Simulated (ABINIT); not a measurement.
# SnS2 (Berndtite-2T): a self-consistent loop beyond G0W0, cycle by cycle

Wanted: G0W0 and self-consistent gaps of SnS2 (Berndtite-2T), with the cost of the cycles.

Method: PBEsol and many-body steps on it, plane waves, in ABINIT 10.8.3.

Report form: the programs' logs are mostly left out.

The database entry behind the starting cell differs from later determinations by our own check (c about 0.5 % short), so it need not match the best structure at ambient conditions.

## (1) Set-up

The structure is trigonal, space group P-3m1 (No. 164). The conventional cell has a = 3.639 Å, b = 3.639 Å, c = 5.868 Å, α = 90.00°, β = 90.00°, γ = 120.00°. Sn has 6 S at 2.56 Å nearest. Nearest to S lie 3 Sn at 2.56 Å. Farther neighbours and most contacts between anions are not listed.

The cell and positions come from the Crystallography Open Database and are kept as given unless a step says otherwise.

## (2) Empty states on the mesh, 3×3×2 mesh, 157 bands

This step: ABINIT 10.8.3; DFT, PBEsol, plane waves, norm-conserving pseudopotentials.

The sums over transitions need many empty states on a uniform mesh; this step solves for them.

The input, run.abi:

```
acell 3*1.0 Angstrom
rprim 
  3.639000000016 -0.000000000004 0.000000000000
  -1.819500000005 3.151466444388 0.000000000000
  0.000000000000 0.000000000000 5.868000000000
ntypat 2
znucl 50 16
natom 3
typat 1 2 2
xred 
  0.000000000000 0.000000000000 0.000000000000
  0.333333333333 0.666666666667 0.250000000000
  0.666666666667 0.333333333333 0.750000000000
pp_dirpath "pseudos"
pseudos "Sn.upf, S.upf"
ecut 38
ngkpt 3 3 2
nshiftk 1
shiftk 0 0 0
kptopt 1
chksymbreak 0
iscf -2
irdden 1
istwfk *1
nband 157
nbdbuf 14
tolwfr 1e-09
nstep 60
prtvol 0
indata_prefix "in"
outdata_prefix "out"
tmpdata_prefix "tmp"
```

Run with:

```console
> OMP_NUM_THREADS=1 mpirun -n 4 abinit run.abi > log
```

Run time: 54 s. Hardware: 4 MPI ranks of Arm Neoverse V1, shared host; peak memory 0.36 GiB.

Numbers from this step:

| Item | Value |
| --- | --- |
| gap | 1.819 eV |
| k of the valence top | 0, 0, 0 |
| k of the conduction bottom | 0.3333, 0, 0.5 |
| least direct gap | 1.859 eV |
| k points computed | 6 |
| lowest point of the top converged band, above the valence top | 78.8910 eV |

On this mesh the gap is 1.819 eV.

The density comes from a self-consistent run that is not shown.

## (3) Screening, 3×3×2 mesh, 143 bands, screening to 166 eV

The RPA dielectric matrix is built and inverted for each q.

This step: RPA screening on PBEsol, plane waves, norm-conserving pseudopotentials.

Changes to run.abi since step 2:

```diff
@@ -21,10 +21,11 @@
 chksymbreak 0
-iscf -2
-irdden 1
 istwfk *1
-nband 157
-nbdbuf 14
-tolwfr 1e-09
-nstep 60
-prtvol 0
+occopt 1
+irdwfk 1
+optdriver 3
+nband 143
+ecuteps 6.1
+inclvkb 2
+awtr 1
+symchi 1
 indata_prefix "in"
```

Run time: 31 s. Hardware: 4 MPI ranks; peak memory 0.89 GiB.

This step gave:

| Quantity | Value |
| --- | --- |
| ε∞ with local fields, on this mesh, along the program's q direction | 11.88 |
| the same without local fields | 13.77 |
| plasma frequency | 26.39 eV |
| plane waves in the screening matrix | 313 |

Local fields lower ε∞ by 14 %. On a Γ-centred mesh this coarse the value itself is usually too large, while a short band sum pulls it down.

## (4) G0W0

The self-energy is evaluated for the states that the input lists, and the levels follow from it, in one-shot runs by the linearised quasiparticle equation.

This step: G0W0 on PBEsol, plane waves, norm-conserving pseudopotentials.

Changes to run.abi since step 3:

```diff
@@ -24,8 +24,19 @@
 irdwfk 1
-optdriver 3
+optdriver 4
 nband 143
+gwcalctyp 0
+ecutsigx 38
+symsigma 1
+nkptgw 3
+kptgw 
+  0.0000000000 0.0000000000 0.0000000000
+  0.3333333333 0.0000000000 0.5000000000
+  0.0000000000 0.0000000000 0.5000000000
+bdgw 
+  15 19
+  16 19
+  16 19
 ecuteps 6.1
-inclvkb 2
-awtr 1
-symchi 1
+irdscr 1
+ppmodel 1
 indata_prefix "in"
```

Elapsed: 21 s, on 4 MPI ranks; peak memory 0.86 GiB.

Numbers from this step:

| Quantity | Value |
| --- | --- |
| G0W0 gap on the points computed | 2.811 eV |
| starting gap on the mesh | 1.819 eV |
| k of the valence top | 0, 0, 0 |
| k of the conduction bottom | 0.3333, 0, 0.5 |
| Z at the valence top | 0.771 |
| Z at the conduction bottom | 0.795 |
| least direct G0W0 gap on the computed points | 2.878 eV |

The gap on the mesh goes from 1.82 eV to 2.81 eV, a correction of +0.99 eV.

## (5) QSGW, cycle 1

This step: QSGW on PBEsol, plane waves, norm-conserving pseudopotentials.

Changes to run.abi since step 4:

```diff
@@ -26,14 +26,20 @@
 nband 143
-gwcalctyp 0
+gwcalctyp 28
 ecutsigx 38
-symsigma 1
-nkptgw 3
+symsigma 0
+nkptgw 6
 kptgw 
   0.0000000000 0.0000000000 0.0000000000
+  0.3333333333 0.0000000000 0.0000000000
+  0.3333333333 0.3333333333 0.0000000000
+  0.0000000000 0.0000000000 0.5000000000
   0.3333333333 0.0000000000 0.5000000000
-  0.0000000000 0.0000000000 0.5000000000
+  0.3333333333 0.3333333333 0.5000000000
 bdgw 
-  15 19
-  16 19
-  16 19
+  12 27
+  12 27
+  12 27
+  12 27
+  12 27
+  12 27
 ecuteps 6.1
@@ -41,2 +47,3 @@
 ppmodel 1
+rhoqpmix 0.3
 indata_prefix "in"
```

Run time: 1.9 min. Hardware: 4 MPI ranks; peak memory 1.2 GiB; 7.7 min of CPU time.

This step gave:

| Item | Value |
| --- | --- |
| quasiparticle gap on the mesh | 3.101 eV |
| gap of the density functional on the mesh | 1.819 eV |
| k of the valence top | 0, 0, 0 |
| k of the conduction bottom | 0.3333, 0, 0.5 |
| Z at the valence top | 1 |
| Z at the conduction bottom | 1 |
| least direct quasiparticle gap on the computed points | 3.152 eV |

Against G0W0 in ABINIT (3×3×2 mesh, 143 bands, screening to 166 eV, Godby-Needs plasmon pole), the gap moves by +0.290 eV.

## (6) Screening, 3×3×2 mesh, 143 bands, screening to 166 eV

This step: RPA screening on PBEsol, plane waves, norm-conserving pseudopotentials.

The input, run.abi:

```
acell 3*1.0 Angstrom
rprim 
  3.639000000016 -0.000000000004 0.000000000000
  -1.819500000005 3.151466444388 0.000000000000
  0.000000000000 0.000000000000 5.868000000000
ntypat 2
znucl 50 16
natom 3
typat 1 2 2
xred 
  0.000000000000 0.000000000000 0.000000000000
  0.333333333333 0.666666666667 0.250000000000
  0.666666666667 0.333333333333 0.750000000000
pp_dirpath "pseudos"
pseudos "Sn.upf, S.upf"
ecut 38
ngkpt 3 3 2
nshiftk 1
shiftk 0 0 0
kptopt 1
chksymbreak 0
istwfk *1
occopt 1
irdwfk 1
optdriver 3
nband 143
ecuteps 6.1
inclvkb 2
awtr 1
symchi 1
gwcalctyp 28
mbpt_sciss 1.307 eV
nqptdm 1
qptdm 
  0 0 0
indata_prefix "in"
outdata_prefix "out"
tmpdata_prefix "tmp"
```

The job ended after 12 s (4 MPI ranks; peak memory 0.88 GiB; 49 s of CPU time).

This step gave:

```
ε∞ with local fields, on this mesh, along the program's q direction : 9.283
the same without local fields                                       : 10.59
plasma frequency                                                    : 26.39 eV
plane waves in the screening matrix                                 : 313
```

This screening uses the functional's bands under a rigid shift, the mean opening of the cycle before.

## (7) Screening, 3×3×2 mesh, 143 bands, screening to 166 eV

This step: RPA screening on PBEsol from quasiparticle energies and orbitals, plane waves, norm-conserving pseudopotentials.

Changes to run.abi since step 6:

```diff
@@ -30,7 +30,11 @@
 symchi 1
+irdqps 1
 gwcalctyp 28
-mbpt_sciss 1.307 eV
-nqptdm 1
+nqptdm 5
 qptdm 
-  0 0 0
+  0.3333333333 0.0000000000 0.0000000000
+  0.3333333333 0.3333333333 0.0000000000
+  0.0000000000 0.0000000000 0.5000000000
+  0.3333333333 0.0000000000 0.5000000000
+  0.3333333333 0.3333333333 0.5000000000
 indata_prefix "in"
```

The input, mrgscr.stdin:

```
2
merged
q0_SCR
out_SCR
1
```

Run with:

```console
> OMP_NUM_THREADS=1 mpirun -n 4 abinit run.abi > log; mrgscr < mrgscr.stdin
```

It took 22 s on 4 MPI ranks; peak memory 0.82 GiB; 86 s of CPU time.

This step gave:

```
plasma frequency                    : 26.39 eV
plane waves in the screening matrix : 313
```

This screening reads the quasiparticle levels of the cycle before.

## (8) QSGW, cycle 2

The corrected levels of the last cycle go back in.

This step: QSGW on PBEsol, plane waves, norm-conserving pseudopotentials.

Changes to run.abi since step 7:

```diff
@@ -24,12 +24,10 @@
 irdwfk 1
-optdriver 3
+optdriver 4
 nband 143
-ecuteps 6.1
-inclvkb 2
-awtr 1
-symchi 1
-irdqps 1
 gwcalctyp 28
-nqptdm 5
-qptdm 
+ecutsigx 38
+symsigma 0
+nkptgw 6
+kptgw 
+  0.0000000000 0.0000000000 0.0000000000
   0.3333333333 0.0000000000 0.0000000000
@@ -39,2 +37,14 @@
   0.3333333333 0.3333333333 0.5000000000
+bdgw 
+  12 27
+  12 27
+  12 27
+  12 27
+  12 27
+  12 27
+ecuteps 6.1
+irdscr 1
+ppmodel 1
+irdqps 1
+rhoqpmix 0.3
 indata_prefix "in"
```

Run with:

```console
> OMP_NUM_THREADS=1 mpirun -n 4 abinit run.abi > log
```

Wall time 1.9 min (4 MPI ranks); peak memory 1.2 GiB; 7.8 min of CPU time.

This step gave:

* quasiparticle gap on the mesh: 3.177 eV
* gap of the density functional on the mesh: 1.819 eV
* k of the valence top: 0, 0, 0
* k of the conduction bottom: 0.3333, 0, 0.5
* least direct quasiparticle gap on the computed points: 3.227 eV

Against the cycle before, the gap moves by +0.076 eV.

## (9) Screening, 3×3×2 mesh, 143 bands, screening to 166 eV

This step: RPA screening on PBEsol, plane waves, norm-conserving pseudopotentials.

The input, run.abi:

```
acell 3*1.0 Angstrom
rprim 
  3.639000000016 -0.000000000004 0.000000000000
  -1.819500000005 3.151466444388 0.000000000000
  0.000000000000 0.000000000000 5.868000000000
ntypat 2
znucl 50 16
natom 3
typat 1 2 2
xred 
  0.000000000000 0.000000000000 0.000000000000
  0.333333333333 0.666666666667 0.250000000000
  0.666666666667 0.333333333333 0.750000000000
pp_dirpath "pseudos"
pseudos "Sn.upf, S.upf"
ecut 38
ngkpt 3 3 2
nshiftk 1
shiftk 0 0 0
kptopt 1
chksymbreak 0
istwfk *1
occopt 1
irdwfk 1
optdriver 3
nband 143
ecuteps 6.1
inclvkb 2
awtr 1
symchi 1
gwcalctyp 28
mbpt_sciss 1.389 eV
nqptdm 1
qptdm 
  0 0 0
indata_prefix "in"
outdata_prefix "out"
tmpdata_prefix "tmp"
```

It took 12 s on 4 MPI ranks; peak memory 0.88 GiB; 50 s of CPU time.

Numbers from this step:

| Quantity | Value |
| --- | --- |
| ε∞ with local fields, on this mesh, along the program's q direction | 9.166 |
| the same without local fields | 10.45 |
| plasma frequency | 26.39 eV |
| plane waves in the screening matrix | 313 |

This screening uses the functional's bands under a rigid shift, the mean opening of the cycle before.

## (10) Screening, 3×3×2 mesh, 143 bands, screening to 166 eV

This step: RPA screening on PBEsol from quasiparticle energies and orbitals, plane waves, norm-conserving pseudopotentials.

Changes to run.abi since step 9:

```diff
@@ -30,7 +30,11 @@
 symchi 1
+irdqps 1
 gwcalctyp 28
-mbpt_sciss 1.389 eV
-nqptdm 1
+nqptdm 5
 qptdm 
-  0 0 0
+  0.3333333333 0.0000000000 0.0000000000
+  0.3333333333 0.3333333333 0.0000000000
+  0.0000000000 0.0000000000 0.5000000000
+  0.3333333333 0.0000000000 0.5000000000
+  0.3333333333 0.3333333333 0.5000000000
 indata_prefix "in"
```

mrgscr.stdin is that of step 7.

Run with:

```console
> OMP_NUM_THREADS=1 mpirun -n 4 abinit run.abi > log; mrgscr < mrgscr.stdin
```

The job ended after 22 s (4 MPI ranks; peak memory 0.82 GiB; 86 s of CPU time).

Numbers from this step:

| Quantity | Value |
| --- | --- |
| plasma frequency | 26.39 eV |
| plane waves in the screening matrix | 313 |

This screening reads the quasiparticle levels of the cycle before.

## (11) QSGW, cycle 3

This step: QSGW on PBEsol, plane waves, norm-conserving pseudopotentials.

Changes to run.abi since step 10:

```diff
@@ -24,12 +24,10 @@
 irdwfk 1
-optdriver 3
+optdriver 4
 nband 143
-ecuteps 6.1
-inclvkb 2
-awtr 1
-symchi 1
-irdqps 1
 gwcalctyp 28
-nqptdm 5
-qptdm 
+ecutsigx 38
+symsigma 0
+nkptgw 6
+kptgw 
+  0.0000000000 0.0000000000 0.0000000000
   0.3333333333 0.0000000000 0.0000000000
@@ -39,2 +37,14 @@
   0.3333333333 0.3333333333 0.5000000000
+bdgw 
+  12 27
+  12 27
+  12 27
+  12 27
+  12 27
+  12 27
+ecuteps 6.1
+irdscr 1
+ppmodel 1
+irdqps 1
+rhoqpmix 0.3
 indata_prefix "in"
```

Run with:

```console
> OMP_NUM_THREADS=1 mpirun -n 4 abinit run.abi > log
```

It took 1.9 min on 4 MPI ranks; peak memory 1.2 GiB; 7.7 min of CPU time.

This step gave:

- quasiparticle gap on the mesh: 3.155 eV
- gap of the density functional on the mesh: 1.819 eV
- k of the valence top: 0, 0, 0
- k of the conduction bottom: 0.3333, 0, 0.5
- least direct quasiparticle gap on the computed points: 3.202 eV

Against the cycle before, the gap moves by −0.022 eV.

## (12) Screening, 3×3×2 mesh, 143 bands, screening to 166 eV

This step: RPA screening on PBEsol, plane waves, norm-conserving pseudopotentials.

The input, run.abi:

```
acell 3*1.0 Angstrom
rprim 
  3.639000000016 -0.000000000004 0.000000000000
  -1.819500000005 3.151466444388 0.000000000000
  0.000000000000 0.000000000000 5.868000000000
ntypat 2
znucl 50 16
natom 3
typat 1 2 2
xred 
  0.000000000000 0.000000000000 0.000000000000
  0.333333333333 0.666666666667 0.250000000000
  0.666666666667 0.333333333333 0.750000000000
pp_dirpath "pseudos"
pseudos "Sn.upf, S.upf"
ecut 38
ngkpt 3 3 2
nshiftk 1
shiftk 0 0 0
kptopt 1
chksymbreak 0
istwfk *1
occopt 1
irdwfk 1
optdriver 3
nband 143
ecuteps 6.1
inclvkb 2
awtr 1
symchi 1
gwcalctyp 28
mbpt_sciss 1.368 eV
nqptdm 1
qptdm 
  0 0 0
indata_prefix "in"
outdata_prefix "out"
tmpdata_prefix "tmp"
```

It took 12 s on 4 MPI ranks; peak memory 0.89 GiB.

This step gave:

```yaml
eps_infinity_with_local_fields_on_this_mesh_along_the_program_s_q_direction: 9.196
the_same_without_local_fields: 10.48
plasma_frequency: 26.39 eV
plane_waves_in_the_screening_matrix: 313
```

This screening uses the functional's bands under a rigid shift, the mean opening of the cycle before.

## (13) Screening, 3×3×2 mesh, 143 bands, screening to 166 eV

This step: RPA screening on PBEsol from quasiparticle energies and orbitals, plane waves, norm-conserving pseudopotentials.

Changes to run.abi since step 12:

```diff
@@ -30,7 +30,11 @@
 symchi 1
+irdqps 1
 gwcalctyp 28
-mbpt_sciss 1.368 eV
-nqptdm 1
+nqptdm 5
 qptdm 
-  0 0 0
+  0.3333333333 0.0000000000 0.0000000000
+  0.3333333333 0.3333333333 0.0000000000
+  0.0000000000 0.0000000000 0.5000000000
+  0.3333333333 0.0000000000 0.5000000000
+  0.3333333333 0.3333333333 0.5000000000
 indata_prefix "in"
```

mrgscr.stdin is that of step 10.

Run with:

```console
> OMP_NUM_THREADS=1 mpirun -n 4 abinit run.abi > log; mrgscr < mrgscr.stdin
```

Wall time 22 s (4 MPI ranks); peak memory 0.82 GiB.

This step gave:

```yaml
plasma_frequency: 26.39 eV
plane_waves_in_the_screening_matrix: 313
```

This screening reads the quasiparticle levels of the cycle before.

## (14) QSGW, cycle 4

This step: QSGW on PBEsol, plane waves, norm-conserving pseudopotentials.

Changes to run.abi since step 13:

```diff
@@ -24,12 +24,10 @@
 irdwfk 1
-optdriver 3
+optdriver 4
 nband 143
-ecuteps 6.1
-inclvkb 2
-awtr 1
-symchi 1
-irdqps 1
 gwcalctyp 28
-nqptdm 5
-qptdm 
+ecutsigx 38
+symsigma 0
+nkptgw 6
+kptgw 
+  0.0000000000 0.0000000000 0.0000000000
   0.3333333333 0.0000000000 0.0000000000
@@ -39,2 +37,14 @@
   0.3333333333 0.3333333333 0.5000000000
+bdgw 
+  12 27
+  12 27
+  12 27
+  12 27
+  12 27
+  12 27
+ecuteps 6.1
+irdscr 1
+ppmodel 1
+irdqps 1
+rhoqpmix 0.3
 indata_prefix "in"
```

Run with:

```console
> OMP_NUM_THREADS=1 mpirun -n 4 abinit run.abi > log
```

The job ended after 1.9 min (4 MPI ranks; peak memory 1.2 GiB).

This step gave:

```yaml
quasiparticle_gap_on_the_mesh: 3.12 eV
gap_of_the_density_functional_on_the_mesh: 1.819 eV
k_of_the_valence_top: 0, 0, 0
k_of_the_conduction_bottom: 0.3333, 0, 0.5
least_direct_quasiparticle_gap_on_the_computed_points: 3.167 eV
```

Against the cycle before, the gap moves by −0.035 eV.

## (15) Screening, 3×3×2 mesh, 143 bands, screening to 166 eV

This step: RPA screening on PBEsol, plane waves, norm-conserving pseudopotentials.

The input, run.abi:

```
acell 3*1.0 Angstrom
rprim 
  3.639000000016 -0.000000000004 0.000000000000
  -1.819500000005 3.151466444388 0.000000000000
  0.000000000000 0.000000000000 5.868000000000
ntypat 2
znucl 50 16
natom 3
typat 1 2 2
xred 
  0.000000000000 0.000000000000 0.000000000000
  0.333333333333 0.666666666667 0.250000000000
  0.666666666667 0.333333333333 0.750000000000
pp_dirpath "pseudos"
pseudos "Sn.upf, S.upf"
ecut 38
ngkpt 3 3 2
nshiftk 1
shiftk 0 0 0
kptopt 1
chksymbreak 0
istwfk *1
occopt 1
irdwfk 1
optdriver 3
nband 143
ecuteps 6.1
inclvkb 2
awtr 1
symchi 1
gwcalctyp 28
mbpt_sciss 1.335 eV
nqptdm 1
qptdm 
  0 0 0
indata_prefix "in"
outdata_prefix "out"
tmpdata_prefix "tmp"
```

Wall time 12 s (4 MPI ranks); peak memory 0.89 GiB.

Numbers from this step:

| Property | Result |
| --- | --- |
| ε∞ with local fields, on this mesh, along the program's q direction | 9.243 |
| the same without local fields | 10.54 |
| plasma frequency | 26.39 eV |
| plane waves in the screening matrix | 313 |

This screening uses the functional's bands under a rigid shift, the mean opening of the cycle before.

## (16) Screening, 3×3×2 mesh, 143 bands, screening to 166 eV

This step: RPA screening on PBEsol from quasiparticle energies and orbitals, plane waves, norm-conserving pseudopotentials.

Changes to run.abi since step 15:

```diff
@@ -30,7 +30,11 @@
 symchi 1
+irdqps 1
 gwcalctyp 28
-mbpt_sciss 1.335 eV
-nqptdm 1
+nqptdm 5
 qptdm 
-  0 0 0
+  0.3333333333 0.0000000000 0.0000000000
+  0.3333333333 0.3333333333 0.0000000000
+  0.0000000000 0.0000000000 0.5000000000
+  0.3333333333 0.0000000000 0.5000000000
+  0.3333333333 0.3333333333 0.5000000000
 indata_prefix "in"
```

mrgscr.stdin is that of step 13.

Run with:

```console
> OMP_NUM_THREADS=1 mpirun -n 4 abinit run.abi > log; mrgscr < mrgscr.stdin
```

Elapsed: 22 s, on 4 MPI ranks; peak memory 0.82 GiB.

Numbers from this step:

- plasma frequency: 26.39 eV
- plane waves in the screening matrix: 313

This screening reads the quasiparticle levels of the cycle before.

## (17) QSGW, cycle 5

This step: QSGW on PBEsol, plane waves, norm-conserving pseudopotentials.

Changes to run.abi since step 16:

```diff
@@ -24,12 +24,10 @@
 irdwfk 1
-optdriver 3
+optdriver 4
 nband 143
-ecuteps 6.1
-inclvkb 2
-awtr 1
-symchi 1
-irdqps 1
 gwcalctyp 28
-nqptdm 5
-qptdm 
+ecutsigx 38
+symsigma 0
+nkptgw 6
+kptgw 
+  0.0000000000 0.0000000000 0.0000000000
   0.3333333333 0.0000000000 0.0000000000
@@ -39,2 +37,14 @@
   0.3333333333 0.3333333333 0.5000000000
+bdgw 
+  12 27
+  12 27
+  12 27
+  12 27
+  12 27
+  12 27
+ecuteps 6.1
+irdscr 1
+ppmodel 1
+irdqps 1
+rhoqpmix 0.3
 indata_prefix "in"
```

Run with:

```console
> OMP_NUM_THREADS=1 mpirun -n 4 abinit run.abi > log
```

Run time: 1.9 min. Hardware: 4 MPI ranks; peak memory 1.2 GiB; 7.8 min of CPU time.

Numbers from this step:

* quasiparticle gap on the mesh: 3.107 eV
* gap of the density functional on the mesh: 1.819 eV
* k of the valence top: 0, 0, 0
* k of the conduction bottom: 0.3333, 0, 0.5
* least direct quasiparticle gap on the computed points: 3.157 eV

Against the cycle before, the gap moves by −0.013 eV.

## (18) The runs together

Times are wall times on 4 MPI ranks of Arm Neoverse V1, shared host, good to a factor of about two. A run's time includes the screening step that it read.

| run | mesh | bands | screening cutoff (eV) | DFT gap (eV) | gap on the mesh (eV) | direct (eV) | ε∞ used | time |
| --- | --- | --- | --- | --- | --- | --- | --- | --- |
| G0W0 | 3×3×2 | 143 | 166 | 1.819 | 2.811 | 2.878 | 11.88 | 52 s |
| QSGW, cycle 1 | 3×3×2 | 143 | 166 | 1.819 | 3.101 | 3.152 | 11.88 | 2.4 min |
| QSGW, cycle 2 | 3×3×2 | 143 | 166 | 1.819 | 3.177 | 3.227 | 9.28 | 2.5 min |
| QSGW, cycle 3 | 3×3×2 | 143 | 166 | 1.819 | 3.155 | 3.202 | 9.17 | 2.5 min |
| QSGW, cycle 4 | 3×3×2 | 143 | 166 | 1.819 | 3.120 | 3.167 | 9.20 | 2.5 min |
| QSGW, cycle 5 | 3×3×2 | 143 | 166 | 1.819 | 3.107 | 3.157 | 9.24 | 2.5 min |

## (19) Outcome

```json
{"G0W0": "2.811 eV", "QSGW, cycle 1": "3.101 eV", "QSGW, cycle 2": "3.177 eV", "QSGW, cycle 3": "3.155 eV", "QSGW, cycle 4": "3.120 eV", "QSGW, cycle 5": "3.107 eV", "known limits": "not at the basis limit; no spin-orbit coupling; coarse k mesh"}
```

Only the bands that the input lists are updated; the others, empty or deep, keep the functional's energies or take a rigid shift. QSGW ends at 3.11 eV, +0.30 eV from G0W0, after 5 cycles that took 12 min beside the first screening; the last moved the gap by 0.013 eV. Bands and cutoff are finite, so the gap is not at the basis limit. The miss can reach some tenths of an eV and take either sign; the mesh is an error of its own. A denser mesh or path gives a starting gap of 1.32 eV: the GW mesh misses a band edge, so its gaps are not the fundamental one. The 3×3×2 mesh is coarse for this cell, which bears on the long-range parts of exchange and screening. In the updated screening the q = 0 part is built from Kohn-Sham bands under a rigid shift, the other q from the quasiparticle levels. The many-body steps are scalar-relativistic: spin-orbit coupling is not in them.

[Paths, hosts, dates, memory and timing lines, banners, echoed tables and standing remarks are left out of the program output.]

[Logs are printed without paths, hosts, clocks, repeated set-up lines and the standing remarks that a program may print on its own settings, such as how far it seeks lower states.]

[Runs of the session that timed out or met a known fault of the program may be left out.]

[Hosts, paths, dates, database ids (printed as entryN), source tags and the programs' standing remarks are cut or masked in the printed files.]

[G0W0 gaps are taken among the corrected bands and points alone; a level outside them can change the order at an edge.]

[Where the unnamed code stands beside ABINIT at settings called matched, ABINIT's density can come from a denser mesh and the files from another edition; pairs whose starting gaps differed by over 0.03 eV were left out, so agreement reads better than it is.]
